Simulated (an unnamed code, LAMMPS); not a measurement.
# Electronic structure of aqueous Zn2+ and SO4 2-, 1.0 mol of salt per kg of water at 330 K (165 atoms)

Aim: energy, forces, charges and density of states of aqueous Zn2+ and SO4 2-, 1.0 mol of salt per kg of water at 330 K (165 atoms) at a fixed geometry.

Program: the unnamed code. Level of theory: Kohn-Sham DFT, LDA, PAW (set soft_2), plane waves. Results are calculated unless marked as measured.

### 1. Starting point

The cell holds 165 atoms: 57 O, 1 S, 106 H and 1 Zn. Its edges and angles: a = 11.664 Å, b = 11.664 Å, c = 11.664 Å, α = 90.0°, β = 90.0°, γ = 90.0°. 53 H2O, 1 Zn2+, 1 SO4 2- placed at random, at 1.17 g/cm³; overlaps pushed apart, then 10 ps at 420 K with divalent ions of Li, Roberts, Chakravorty and Merz (J. Chem. Theory Comput. 9, 2733 (2013)); MMFF94 bonds, angles, torsions, charges and radii (Halgren, J. Comput. Chem. 17, 490 (1996)) in harmonic and 12-6 forms; SPC/E water (Berendsen, Grigera and Straatsma, J. Phys. Chem. 91, 6269 (1987)). Snapshot after 20 ps at 330 K and fixed volume.

What the set-up can't give: The network of contacts between molecules at the start is that of the classical potential that made the cell, and needn't be the one that DFT or experiment would give. The functional has no dispersion term, which matters for the binding between molecules or layers, where LDA binds through overlap of densities alone. The density was typed from a rule of thumb and may lie off the real one at this temperature. Sampling is at Γ alone, for a cell whose shortest periodic width is 12 Å.

### 2. The classical run that made the cell

A classical potential makes the cell.

This step: classical MD, divalent ions of Li, Roberts, Chakravorty and Merz (J. Chem. Theory Comput. 9, 2733 (2013)); MMFF94 bonds, angles, torsions, charges and radii (Halgren, J. Comput. Chem. 17, 490 (1996)) in harmonic and 12-6 forms; SPC/E water (Berendsen, Grigera and Straatsma, J. Phys. Chem. 91, 6269 (1987)) (LAMMPS 22 Jul 2025 - Update 4).

in.lmp

```
# aqueous Zn2+ and SO4 2-, 1.0 mol of salt per kg of water
units real
atom_style full
boundary p p p
bond_style harmonic
angle_style harmonic
dihedral_style opls
improper_style harmonic
special_bonds lj 0 0 0.5 coul 0 0 0.75
read_data data.lmp
neigh_modify delay 0 every 1 check yes one 4000
comm_modify cutoff 12.0
timestep 0.5
thermo_style custom step time temp pe press density
thermo_modify norm yes
# push overlapping molecules apart
pair_style soft 2.6
pair_coeff * * 0.0
variable a equal ramp(1,60)
fix ad all adapt 1 pair soft a * * v_a
velocity all create 420 784451 mom yes dist gaussian
fix lim all nve/limit 0.03
fix lan all langevin 420 420 50 784452 zero yes
thermo 1000
run 3000 post no
unfix ad
pair_style lj/cut/coul/long 9.0
pair_modify mix arithmetic tail yes
pair_coeff 1 1 0.0763 3.0960   # O
pair_coeff 2 2 0.2681 3.4180   # S
pair_coeff 3 3 0.1553 3.1660   # O
pair_coeff 4 4 0.0000 1.0000   # H
pair_coeff 5 5 0.0035 2.2736   # Zn
kspace_style pppm 1.0e-4
# [... 18 lines left out ...]
compute msd all msd com yes
thermo 5000
fix md all nvt temp 330 330 100
run 20000 post no
print "== T330: mean square displacement over the hold $(c_msd[4]:%.2f) A^2"
unfix md
uncompute msd
write_dump all custom T330.dump id type xs ys zs modify sort id
```

Run with:

```
> lmp -in in.lmp -log none -nocite
```

Log:

```text
LAMMPS (22 Jul 2025 - Update 4)
Reading data file ...
  orthogonal box = (0 0 0) to (11.66416 11.66416 11.66416)
  165 atoms
  orthogonal box = (0 0 0) to (11.66416 11.66416 11.66416)
  110 bonds
  59 angles
   Step          Time           Temp          PotEng         Press         Density
         0   0              420            0.48013016     8037.8516      1.1679997
      1000   500            418.41558      1.1629359      41909.567      1.1679997
      2000   1000           358.33698      1.2264797      47013.815      1.1679997
      3000   1500           425.60922      0.98761312     65787.629      1.1679997
[... 29 lines left out ...]
   Step          Time           Temp          PotEng         Press         Density
[... 4 lines left out ...]
   Step          Time           Temp          PotEng         Press         Density
[... 2 lines left out ...]
     25000   24000          291.75103     -8.0902079     -359.76566      1.1679997
     30000   29000          302.46376     -8.1707926     -1592.2459      1.1679997
     35000   34000          304.93193     -8.0240447      5087.1748      1.1679997
     37000   36000          348.97815     -8.1140162      2726.7802      1.1679997
== T330: mean square displacement over the hold 26.34 A^2
```

The input also reads data.lmp (atoms, bonds and types; not printed here).

### 3. Plane-wave single point

The electrons are solved once, with the atoms held.

input.yaml

```yaml
crystal:
  lattice:
    - [11.66416, 0.0, 0.0]
    - [0.0, 11.66416, 0.0]
    - [0.0, 0.0, 11.66416]
  atoms:
    - { symbol: O, position: [0.01928, 0.34782, 0.32692] }
    - { symbol: S, position: [0.01529, 0.34134, 0.44743] }
    - { symbol: O, position: [0.93269, 0.41641, 0.50397] }
    - { symbol: O, position: [0.1236, 0.359, 0.49473] }
    - { symbol: O, position: [0.01085, 0.22446, 0.48272] }
    - { symbol: O, position: [0.80624, 0.80218, 0.76093] }
    - { symbol: H, position: [0.80889, 0.79913, 0.67529] }
    - { symbol: H, position: [0.73927, 0.8496, 0.78578] }
    - { symbol: O, position: [0.99588, 0.14756, 0.24749] }
    - { symbol: H, position: [0.02163, 0.22282, 0.27949] }
    - { symbol: H, position: [0.01803, 0.14257, 0.16482] }
    - { symbol: O, position: [0.14116, 0.05685, 0.59448] }
    - { symbol: H, position: [0.19085, 0.03422, 0.66058] }
    - { symbol: H, position: [0.10158, 0.98744, 0.56341] }
    - { symbol: O, position: [0.92705, 0.39836, 0.74512] }
    - { symbol: H, position: [0.926, 0.46718, 0.79624] }
    - { symbol: H, position: [0.90475, 0.42146, 0.66563] }
    - { symbol: O, position: [0.88117, 0.57941, 0.85955] }
    - { symbol: H, position: [0.83839, 0.58663, 0.9335] }
    - { symbol: H, position: [0.86952, 0.65029, 0.81276] }
    - { symbol: O, position: [0.18375, 0.19798, 0.91412] }
    - { symbol: H, position: [0.17449, 0.13416, 0.97062] }
    - { symbol: H, position: [0.25761, 0.23887, 0.92906] }
    - { symbol: O, position: [0.81121, 0.1857, 0.76905] }
    - { symbol: H, position: [0.85771, 0.25769, 0.77153] }
    - { symbol: H, position: [0.73027, 0.20466, 0.7481] }
    - { symbol: O, position: [0.46894, 0.07423, 0.15834] }
    - { symbol: H, position: [0.47134, 0.15871, 0.17278] }
    - { symbol: H, position: [0.54647, 0.04726, 0.1336] }
    - { symbol: O, position: [0.22076, 0.64044, 0.65765] }
    - { symbol: H, position: [0.1442, 0.6044, 0.64388] }
    - { symbol: H, position: [0.24626, 0.62363, 0.73776] }
    [... 127 atom lines left out ...]
    - { symbol: H, position: [0.42137, 0.34362, 0.03434] }
    - { symbol: H, position: [0.28852, 0.35485, 0.07705] }
    - { symbol: O, position: [0.57875, 0.39246, 0.99121] }
    - { symbol: H, position: [0.56884, 0.41084, 0.90806] }
    - { symbol: H, position: [0.64114, 0.33438, 0.0004] }
    - { symbol: Zn, position: [0.15032, 0.21178, 0.54897] }
kpoints:
  mp_grid: { grid: [1, 1, 1] }
hamiltonian:
  xc: lda
scf:
  occupations: { method: gaussian, width: 0.05 }
output:
  forces: true
  stress: true
  populations: true
  dos:
    method: { smearing: { sigma: 0.1 } }
    de: 0.1
    projected: { site_lists: { H: [H], O: [O], S: [S], Zn: [Zn] } }
  eigenvalues: true
  write_density: true
  write_potential: true
  volumetric_format: npy
```

Run with:

```
> dft run input.yaml --threads 8 --pin off --max-ram 15872MiB --backend cpu --events-out ev --progress --plain --runs-dir out
```

Log:

```text
Engine: dft, aarch64-unknown-linux-gnu
Pseudopotentials: kind: paw
Pseudopotential: O, paw, valence charge 6, recommended cutoff 420 eV (normal), O.paw
Pseudopotential: S, paw, valence charge 6, recommended cutoff 420 eV (normal), S.paw
Pseudopotential: H, paw, valence charge 1, recommended cutoff 420 eV (normal), H.paw
Pseudopotential: Zn, paw, valence charge 12, recommended cutoff 420 eV (normal), Zn.paw
[... 3 lines on functional and potentials left out ...]
Crystal: 165 atoms, lattice volume = 1586.940 Å³
Basis set: ecut = 420 eV, 31103 PW (Γ)
Bands: 398, of which v1, the nominal top of the filled ones, is band 233 counted from 1 (232 counted from 0)
Symmetry: 1 space group operations
Space group: P1 (ITA 1), of the structure as read, at distance tolerance 1.2e-4 Å
k-points: 1
[... 12 lines on functional and potentials left out ...]
Initial density: superposition of atomic densities (neutral atoms: chi_scale 0, normalization atom), corrected by the library's trained network
Initial wavefunctions: pseudopotential atomic-orbital guess
Functional: x = slater, c = lda
SCF iter   1: F=—  HF=-37435.502608 eV  |F-HF|=—  |Δ(HF+E_count)|=         —  Δρ=8.52e-3  dr2=8.40e-1  ethr=1.77e-3  ⟨swp⟩=6.0  Hψ=1873  notcnv=0  defer=79
preconditioner: auto → Resta (q_TF=auto, 2.224 Å⁻¹)  ε∞=2.3  [insulator: Δε(μ)=3.301 eV  Ē_g=17.334 eV  σ=0.050 eV  W_gap=1.00  n_scr=304 (ndim 8)  ℏωp=20.1 eV  f_vac=0.256  D(μ)=0.00/eV (n_scr^D=0)  ε∞_Penn≈2.3]
SCF iter   2: F=—  HF=-37435.251789 eV  |F-HF|=—  |Δ(HF+E_count)|=   2.51e-1  Δρ=4.10e-3  dr2=1.54e-1  ethr=1.80e-4  ⟨swp⟩=3.0  Hψ=698  notcnv=0  defer=158
SCF iter   3: F=—  HF=-37435.204487 eV  |F-HF|=—  |Δ(HF+E_count)|=   4.73e-2  Δρ=1.43e-3  dr2=3.47e-2  ethr=3.31e-5  ⟨swp⟩=2.0  Hψ=463  notcnv=0  defer=158
SCF iter   4: F=—  HF=-37435.194938 eV  |F-HF|=—  |Δ(HF+E_count)|=   9.55e-3  Δρ=3.31e-4  dr2=1.75e-3  ethr=7.46e-6  ⟨swp⟩=2.0  Hψ=459  notcnv=0  defer=158
SCF iter   5: F=—  HF=-37435.195039 eV  |F-HF|=—  |Δ(HF+E_count)|=   1.01e-4  Δρ=1.71e-4  dr2=4.50e-4  ethr=3.76e-7  ⟨swp⟩=2.0  Hψ=473  notcnv=0  defer=158
SCF iter   6: F=—  HF=-37435.195115 eV  |F-HF|=—  |Δ(HF+E_count)|=   7.59e-5  Δρ=7.88e-5  dr2=8.20e-5  ethr=9.65e-8  ⟨swp⟩=2.0  Hψ=473  notcnv=0  defer=158
SCF iter   7: F=—  HF=-37435.195108 eV  |F-HF|=—  |Δ(HF+E_count)|=   6.99e-6  Δρ=2.04e-5  dr2=6.31e-6  ethr=1.76e-8  ⟨swp⟩=2.0  Hψ=629  notcnv=0  defer=158
SCF iter   8: F=—  HF=-37435.195112 eV  |F-HF|=—  |Δ(HF+E_count)|=   3.84e-6  Δρ=1.28e-5  dr2=2.08e-6  ethr=1.35e-9  ⟨swp⟩=3.0  Hψ=509  notcnv=0  defer=158
SCF iter   9: F=—  HF=-37435.195112 eV  |F-HF|=—  |Δ(HF+E_count)|=   9.91e-8  Δρ=3.37e-6  dr2=1.86e-7  ethr=4.47e-10  ⟨swp⟩=2.0  Hψ=473  notcnv=0  defer=158
SCF iter  10: F=-37435.195112 eV  HF=-37435.195112 eV  |F-HF|=2.26e-9  |Δ(HF+E_count)|=   1.40e-7  Δρ=1.88e-6  dr2=5.38e-8  ethr=2.15e-11  ⟨swp⟩=21.0  Hψ=3674  notcnv=0
SCF 1 converged in 10 iterations: F = -37435.195112 eV  dr2 = 5.38e-8
  greatest PAW one-centre occupation: 0.994 electrons in one spin orbital (limit 2), on the Zn atom at site 164 (counted from 0), in its partial waves of l = 2
SCF converged after 10 iterations
Free energy (F): -37435.195112 eV
Harris-Foulkes:  -37435.195112 eV  (|F-HF|=2.26e-9)
Internal energy: -37435.195112 eV  (E = F + TS)
E sigma→0 (E₀):  -37435.195112 eV
Fermi energy:    0.171093 eV
--- Per-component energies (eV) ---
  E_band       = -4346.578805
  E_kinetic    = 11580.042262
  E_local      = -42523.648270  (includes V_loc(G=0)·N_el)
  E_nonlocal   = 3690.933048
  E_hartree    = 16049.949173
  E_xc         = -5215.718776
  E_vxc        = -6568.245924  (∫ρ·V_xc dr)
  E_paw        = -10812.002011  (= ΣΔE_a)
  E_vpaw       = -2625.586370  (= ΣTr[D̂ρ^β])
  E_aug_tail   = 0.028214  (compensation charges beyond the density's cutoff)
  E_ewald      = -10212.013616
  E_core_change = 7.234863  (= ΣΔE_core)
  E_smearing   = -0.000000  (= −TS)
  E_closure    = 0.000000  (closes the sum)
  Σ components = -37435.195112   (vs F -37435.195112, Δ=0.00e0)
--- Forces (eV/Å), atoms counted from 1 ---
  atom   1  O     -0.74086581     1.10512964    -4.17518163
  atom   2  S     -2.04157896     0.65045007     1.67013783
  atom   3  O     -0.78668085     0.18121455    -0.46120992
  atom   4  O      6.19210594     6.04427304     1.02363118
  atom   5  O     -6.04822682    -4.41500534    -0.95604676
  atom   6  O      0.14148163     0.07177912     0.12875169
  atom   7  H     -0.16887175     0.12276688     0.47487384
  atom   8  H     -0.34776916    -0.25951529    -0.38545445
  atom   9  O      0.02867363    -0.48670612    -1.10673696
  atom  10  H      0.02876100    -0.20876731    -0.27587900
  atom  11  H     -0.17486938     0.24551641     0.78076332
  atom  12  O      0.11114975    -1.79347003     0.37668091
  atom  13  H     -0.47060954    -0.22825947     0.14008711
  atom  14  H      0.12891515    -0.01029332     0.19702840
[...]
atom 164  H     -0.02097890     0.35525298     0.01202996
  atom 165  Zn     3.42714585    -2.34751941     1.55285073
  max |Σ_I F_I| component: 1.29e-4 eV/Å
--- Stress (GPa, compression-positive) ---
       -1.824875       0.167517       0.386022
        0.167517      -0.936724      -0.197933
        0.386022      -0.197933      -2.305425
  P = ⅓ Tr σ = -1.6890 GPa (-16.890 kbar)
--- Band table (eV) ---
  k-point 0: bands = ["-27.0049", "-22.7181", "-22.2212", "-21.4768", [... 382 levels ...], "11.0665", "11.1136", "11.1425", "11.2273", "11.2535", "11.2904", "11.3296", "11.3677", "11.3941", "11.4337", "11.4719", "11.5037"]
--- Löwdin populations: 165 sites ---
  site symbol       q [e]
     0      O      6.7194
     1      S      3.4145
     2      O      6.7123
[...]
164     Zn     10.4395
  spilling = 0.011101 (of n_electrons = 466.000000)
```

Elapsed: 14 s, on 8 threads of Arm Neoverse V2, shared host; peak memory 2 GiB; 1.7 min of CPU time.

In the SCF lines HF is the Harris–Foulkes energy and dr2 the Hartree energy of the density residual, in eV; the loop may stop once dr2 is under the threshold and the program's other checks hold. Hψ counts applications of the Hamiltonian.

The run gave:

```yaml
free_energy: -37435.1951 eV
free_energy_per_atom: -226.8800 eV/atom
scf_cycles: 10
pressure: -1.689 GPa
r_m_s_force_component: 0.7606 eV/Å
longest_force: 8.713 eV/Å
fermi_energy: 0.1711 eV
spacing_of_highest_filled_and_lowest_empty_level: 3.337 eV
spilling_of_the_projection: 0.0111
```

Neighbours are counted within 1.21 Å (H-O), 1.88 Å (O-S), 2.38 Å (O-Zn).

Length of the force by element and coordination:

| element | coordination | atoms | mean length of the force (eV/Å) | spread | least | most |
| --- | --- | --- | --- | --- | --- | --- |
| H | all | 106 | 0.731 | 0.284 | 0.213 | 1.27 |
| O | all | 57 | 1.09 | 1.49 | 0.204 | 8.71 |
| O | 1 | 2 | 2.66 | 1.73 | 0.930 | 4.38 |
| O | 2 | 51 | 0.957 | 1.48 | 0.204 | 8.71 |
| O | 3 | 4 | 1.94 | 0.202 | 1.77 | 2.29 |
| S | all | 1 | 2.72 | 0 | 2.72 | 2.72 |
| Zn | all | 1 | 4.43 | 0 | 4.43 | 4.43 |

Löwdin charges by element and coordination (they lack the spilled electrons, 0.031 e an atom on average):

| element | coordination | atoms | mean charge (e) | spread | least | most |
| --- | --- | --- | --- | --- | --- | --- |
| H | all | 106 | 0.390 | 0.0125 | 0.367 | 0.424 |
| O | all | 57 | -0.707 | 0.0372 | -0.841 | -0.635 |
| O | 1 | 2 | -0.716 | 0.0035 | -0.719 | -0.712 |
| O | 2 | 51 | -0.703 | 0.0369 | -0.841 | -0.635 |
| O | 3 | 4 | -0.751 | 0.0127 | -0.766 | -0.735 |
| S | all | 1 | 2.59 | 0 | 2.59 | 2.59 |
| Zn | all | 1 | 1.56 | 0 | 1.56 | 1.56 |

Density of states as counts of states in windows of 1 eV (from the Fermi level), total and the larger projections:

| from (eV) | to (eV) | total | O p | H s | O s |
| --- | --- | --- | --- | --- | --- |
| -18 | -13 | 0.0 | 0.0 | 0.0 | 0.0 |
| -13 | -12 | 0.5 | 0.2 | 0.1 | 0.1 |
| -12 | -11 | 1.5 | 0.7 | 0.2 | 0.4 |
| -11 | -10 | 7.7 | 5.0 | 1.7 | 0.4 |
| -10 | -9 | 43.2 | 29.7 | 11.8 | 0.5 |
| -9 | -8 | 57.3 | 40.2 | 15.5 | 0.5 |
| -8 | -7 | 11.3 | 7.7 | 1.6 | 0.5 |
| -7 | -6 | 24.8 | 19.3 | 2.2 | 2.1 |
| -6 | -5 | 45.7 | 35.1 | 3.0 | 3.7 |
| -5 | -4 | 46.3 | 40.1 | 1.6 | 2.8 |
| -4 | -3 | 65.4 | 62.6 | 0.5 | 0.6 |
| -3 | -2 | 45.5 | 43.6 | 0.2 | 0.3 |
| -2 | -1 | 2.6 | 1.7 | 0.0 | 0.1 |
| -1 | 1 | 0.0 | 0.0 | 0.0 | 0.0 |
| 1 | 2 | 2.0 | 0.1 | 1.3 | 0.5 |
| 2 | 3 | 2.0 | 0.2 | 1.2 | 0.3 |
| 3 | 4 | 12.1 | 1.1 | 6.9 | 2.1 |
| 4 | 5 | 24.1 | 2.5 | 12.4 | 3.2 |

Between -26 and -18 eV lie 112 more states.

The levels nearest the highest filled one (over half full), pooled over k-points and spins:

| level less the highest filled one (eV) | occupation |
| --- | --- |
| -0.881 | 2 |
| -0.674 | 2 |
| -0.569 | 2 |
| -0.497 | 2 |
| -0.399 | 2 |
| 0 | 2 |
| 3.34 | 0 |
| 4.48 | 0 |
| 4.81 | 0 |
| 4.82 | 0 |
| 4.89 | 0 |
| 5.03 | 0 |

Valence density in the ac plane at fractional y = 0.348, with atoms of O and S and H within 0.2 Å of it. It is the smooth field of the valence electrons, not physical close to the nuclei.

Ten steps, logarithmic in the rise over the least value, from '0' (0.0 e/Å³) to '9' (6.4 e/Å³), each cell a mean:
```
531000002478752124677531110001357
421000001234321013454310000001245
110000000011000001221100000000122
000000000000000000110000000001111
100000000000000001222100000123443
311110000000000012465310000135765
333221000000000013566420000135665
233221000001100012455421000013333
111111000011100001244321000001111
111222100111100000122222210001111
334565310000000000001245643112333
557998520000000000001369975324555
567998520000000000001369985323566
556664310000000000001245643112355
776421100000000000000112211001246
997421111100000000010000000000247
997422333310000001222100000001247
554346677531000013454200000111234
111246799741000013564200012333221
000023577531000001232100013543210
000001233321100000010000123542100
000000013554322101111111233321000
100000013688765323444322333210111
321000013699975334677642222111244
```
Columns run along a (11.7 Å), rows up along c (11.7 Å). Atoms in or near the plane, at fractional coordinates: O at (0.02, 0.33), S at (0.02, 0.45), O at (0.12, 0.49), H at (0.58, 0.23), H at (0.15, 0.24), H at (0.58, 0.75), O at (0.73, 0.49), H at (0.83, 0.16), H at (0.98, 0.97), O at (0.34, 0.01), H at (0.42, 0.03), H at (0.29, 0.08), H at (0.64, 0.00).

Electrostatic potential energy in the ac plane at fractional y = 0.348, with atoms of O and S and H within 0.2 Å of it. With pseudopotentials it is smooth inside the atoms' cores, unlike the true potential.

Values in eV, 13 rows by 16 columns, each cell a mean:
```
 -3   4   5   5   1 -13  -1   4   1 -12  -6   3   5   4   3 -16
  4   4   5   5   5   5   5   5   3   2   3   4   5   5   5   4
  5   4   5   5   5   5   4   4   2  -8   3   5   5   5   1   2
  0   2   5   5   5   3   3   4   1 -20   1   5   5   4  -6  -5
  0   3   5   5   4   1   2   5   4  -2  -2   4   5   4   2   2
  0  -2  -3   4   5   4   4   5   5   3   2  -1   2   3   3   1
-31 -35 -33   2   5   5   5   5   5   4  -1 -35 -20   0  -1 -20
-37 -17  -2   4   4   5   5   5   5   4   2  -3   1   3   0 -23
-39  -9   3   3   4   4   5   4   4   4   4   4   5   4   3 -13
-10  -1 -20 -20  -9   5   5   4   0 -15   2   4   5   4   2  -1
  4   3  -3 -18  -9   5   4   4   1  -8   2   4   0 -13   1   3
  5   5   5   3 -13  -4   1   2   4   4   4   5   2  -5   3   5
  2   5   5   3 -14 -36 -28  -8   1 -12 -14   3   4   3   3  -2
```
Columns run along a (11.7 Å; values clipped at the 3rd and 97th percentile), rows up along c (11.7 Å). Atoms in or near the plane, at fractional coordinates: O at (0.02, 0.33), S at (0.02, 0.45), O at (0.12, 0.49), H at (0.58, 0.23), H at (0.15, 0.24), H at (0.58, 0.75), O at (0.73, 0.49), H at (0.83, 0.16), H at (0.98, 0.97), O at (0.34, 0.01), H at (0.42, 0.03), H at (0.29, 0.08), H at (0.64, 0.00).

Mean Löwdin charges: H +0.39, O -0.71, S +2.59, Zn +1.56 e (they miss 1.1 % of the electrons, so they add up to more than the cell's charge). The largest share in the top eV of filled states is O p (88 % of the projected weight), and in the lowest eV of empty states H s (69 % of the projected weight).

(Part 1 of 2 ends here.)

[Logs are printed without paths, hosts, clocks, repeated set-up lines and the standing remarks that a program may print on its own settings, such as how far it seeks lower states.]

[Hosts, paths, dates, database ids (printed as entryN), source tags and the programs' standing remarks are cut or masked in the printed files.]

[The MMFF94 radii named for the starting cell were scaled by 0.96; in molecules described by MMFF94, hydrogen bound to N, O or S took a small fixed 12-6 site in their place.]
